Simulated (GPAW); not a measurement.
# A GW chain in GPAW: CsPbF3 (Pm-3m), part 2 of 2

Aim: the G0W0 gap of CsPbF3 (Pm-3m) on LDA, step by step.

GPAW 26.7.0; LDA and many-body steps on it, plane waves. Known limits of the many-body steps: not at the basis limit; no spin-orbit coupling; coarse k mesh.

So far. Step 2 (Ground state): The gap is direct, at (0.500, 0.500, 0.500). Step 3 (Empty states on the mesh, 2×2×2 mesh, 139 bands): On this mesh the gap is 2.393 eV.

**4. Screening and self-energy, 2×2×2 mesh, 129 bands, screening to 65 eV**

Now the one-shot GW correction: screening in the RPA, then the self-energy of the levels asked for.

This step: G0W0 on LDA, plane waves, PAW.

The input, run.py:

```python
import json
import numpy as np
from gpaw.mpi import world
from gpaw.response.g0w0 import G0W0

gw = G0W0('full.gpw',
    filename='gw',
    kpts=[0, 3],
    bands=(20, 24),
    ecut=65,
    nbands=129,
    integrate_gamma='WS',
    ppa=True)
gw.calculate()
res = {mode: {k: v for k, v in r.items() if k != 'sigma_eskwn'}
       for mode, r in gw.all_results.items()}

if world.rank == 0:
    with open('result.json', 'w') as f:
        json.dump(res, f, default=lambda x: x.tolist())
```

Started as:

```sh
> mpirun -n 4 gpaw python run.py
```

Numbers of over 12 decimals in the logs are rounded to 6 here.

Log:

```text
Using integrator: PointIntegrator
FrequencyGridDescriptor(from 0.000+0.000j to 0.000+27.211j eV, 2 points)
Nonperiodic BCs:  [False False False]
Using integrator: PointIntegrator
FrequencyGridDescriptor(from 0.000+0.000j to 0.000+27.211j eV, 2 points)
Nonperiodic BCs:  [False False False]
  ___  _ _ _
 |   || | | |
 | | || | | |
 |__ ||_____|
 |___|

BZ k-points: Symmetries present (total): 48

  [... matrices ...]
8 k-points: 2 x 2 x 2 Monkhorst-Pack grid + [1/4,1/4,1/4]
4 k-points in the irreducible part of the Brillouin zone
       k-points in crystal coordinates                weights
   0:     0.00000000    0.00000000    0.00000000          1/8
   1:     0.50000000    0.00000000    0.00000000          3/8
   2:     0.50000000    0.50000000    0.00000000          3/8
   3:     0.50000000    0.50000000    0.50000000          1/8

Distributing spins, k-points and bands (1 x 2 x 4) over 4 processes
Number of blocks: 1

Quasi particle states:
k-points (IBZ indices): [0, 3]
Band range: (20, 24)
  [... matrices ...]
Computational parameters:
Plane wave cut-off: 65 eV
Number of bands: 129
Coulomb cutoff: None
Broadening: 0.1 eV

fxc modes: GW
Kernel: RPA
Using Godby-Needs plasmon-pole approximation:
  Fitting energy: i*E0, E0 = 1.000 Hartree
Summing all q:

Calculating screened Coulomb potential
No Coulomb truncation
FrequencyGridDescriptor(from 0.000+0.000j to 0.000+27.211j eV, 2 points)
Removing empty qpoint cache files...

Calculating chi0 body with:
    Ground state adapter containing:
    Number of spins: 1
    Number of kpoints: 8
    Number of irreducible kpoints: 4
    Number of completely occupied states: 22
    Number of partially occupied states: 22
    Occupied states memory: 6.607452 M / cpu

    Linear response parametrization:
    q_c: [0.0, 0.0, 0.0]
    Number of frequency points: 2
    Planewave cutoff: 65.0
    Number of bands: 129
    Number of planewaves: 123
    Broadening (eta): 1e-06
    comm.size: 4
    kncomm.size: 4
    blockcomm.size: 1

    Memory estimate of potentially large arrays:
        chi0_wGG: 0.461700 M / cpu
Integrating chi0 body.

Symmetries of q_c:
    Direct symmetries (Uq -> q): 48
    Indirect symmetries (TUq -> q): 0
In total 48 allowed symmetries.

  [... matrices ...]
4 groups of equivalent kpoints. 50.0% reduction.

Integral kind: response function
Integrating chi0 head and wings.

Symmetries of q_c:
    Direct symmetries (Uq -> q): 48
    Indirect symmetries (TUq -> q): 0
In total 48 allowed symmetries.

  [... matrices ...]
4 groups of equivalent kpoints. 50.0% reduction.

Integral kind: response function wings

Calculating chi0 body with:
    Ground state adapter containing:
    Number of spins: 1
    Number of kpoints: 8
    Number of irreducible kpoints: 4
    Number of completely occupied states: 22
    Number of partially occupied states: 22
    Occupied states memory: 6.607452 M / cpu

[... the further q-points ...]

Results:
f:      Occupation numbers
eps:     KS-eigenvalues [eV]
vxc:     KS vxc [eV]
exx:     Exact exchange [eV]
sigma:   Self-energies [eV]
dsigma:  Self-energy derivatives
Z:       Renormalization factors
qp:      QP-energies [eV]

k-point 0 (0): (0.000, 0.000, 0.000)                GW
band       f     eps     vxc     exx   sigma  dsigma       Z      qp
                                                                   GW
  20   1.000   0.255 -22.963 -30.298   5.780  -0.308   0.765  -0.935
  21   1.000   0.255 -22.963 -30.298   5.780  -0.308   0.765  -0.934
  22   0.000   8.176  -9.773  -4.852  -3.511  -0.166   0.858   9.385
  23   0.000   8.387  -8.750  -4.052  -3.367  -0.165   0.858   9.529

k-point 1 (3): (0.500, 0.500, 0.500)                GW
band       f     eps     vxc     exx   sigma  dsigma       Z      qp
                                                                   GW
  20   1.000   0.419 -23.268 -30.767   5.893  -0.315   0.761  -0.802
  21   1.000   4.044 -24.256 -27.890   3.291  -0.249   0.801   3.769
  22   0.000   6.437 -11.834  -7.075  -3.164  -0.177   0.849   7.791
  23   0.000   6.437 -11.834  -7.075  -3.164  -0.177   0.849   7.791
```

It took 11 s on 4 MPI ranks of Arm Neoverse V2, shared host; peak memory 1.4 GiB.

Numbers from this step:

```
G0W0 gap on the points computed              : 4.022 eV
least direct G0W0 gap on the computed points : 4.022 eV
Z at the valence top                         : 0.8006
Z at the conduction bottom                   : 0.8493
starting gap on the mesh                     : 2.393 eV
k of the valence top                         : 0.5, 0.5, 0.5
k of the conduction bottom                   : 0.5, 0.5, 0.5
```

The gap on the mesh goes from 2.39 eV to 4.02 eV, a correction of +1.63 eV.

Limits: finite bands, cutoff and mesh; no spin-orbit coupling; coarse k mesh. v1 is the top filled band, c1 the lowest empty one. The levels before and after the correction (eV, zero at the valence-band top of each column):

```tsv
	conduction bottom	valence top
Kohn-Sham	2.39	0.00
G0W0	4.02	0.00
```

```tsv
	level	energy (eV)
Kohn-Sham	(0.5 0.5 0.5) v2	-3.624
Kohn-Sham	(0.5 0.5 0.5) v1	0.000
Kohn-Sham	(0.5 0.5 0.5) c1-c2	2.393
G0W0	(0.5 0.5 0.5) v2	-4.571
G0W0	(0.5 0.5 0.5) v1	0.000
G0W0	(0.5 0.5 0.5) c1-c2	4.022
```

**5. Where the time went**

Times are wall times on 4 MPI ranks of Arm Neoverse V2, shared host, good to a factor of about two.

```tsv
step	time	share	memory (GiB)
ground state	11 s	26 %	0.78
empty states on the mesh	20 s	47 %	0.92
screening and self-energy	11 s	26 %	1.4
```

**6. Results**

* LDA gap: 2.39 eV, direct
* G0W0 gap on the mesh: 4.02 eV
* GW settings: 2×2×2 mesh, 129 bands, screening to 65 eV, Godby-Needs plasmon pole
* known limits: not at the basis limit; no spin-orbit coupling; coarse k mesh

**Reading.** G0W0 moves the gap on the mesh from 2.39 eV to 4.02 eV (+1.63 eV), with Z of 0.80 and 0.85 at the edges. Only 2 of the mesh's irreducible points were corrected, so a valley elsewhere could overtake. The dearest step here is «empty states on the mesh». Bands and cutoff are finite, so the gap is not at the basis limit. The miss can reach some tenths of an eV and take either sign; the mesh is an error of its own. These stock PAW sets were not made for GW. In the G0W0 run levels were corrected at 2 k points alone, so a gap called «on the mesh» is the least over those, and an edge elsewhere would be missed. The 2×2×2 mesh is coarse for this cell, which bears on the long-range parts of exchange and screening. Where an edge is built on 6p states of lead, bismuth or thallium, scalar-relativistic gaps usually stand too wide, by a few tenths to over one eV. This is the ideal cubic cell; many perovskites, halides above all, are cubic only on average, and local tilts or off-centring can widen the gap. The many-body steps are scalar-relativistic: spin-orbit coupling is not in them.

[Paths, hosts, dates, memory and timing lines, banners, echoed tables and standing remarks are left out of the program output.]

[Logs are printed without paths, hosts, clocks, repeated set-up lines and the standing remarks that a program may print on its own settings, such as how far it seeks lower states.]

[Runs of the session that timed out or met a known fault of the program may be left out.]

[Hosts, paths, dates, database ids (printed as entryN), source tags and the programs' standing remarks are cut or masked in the printed files.]
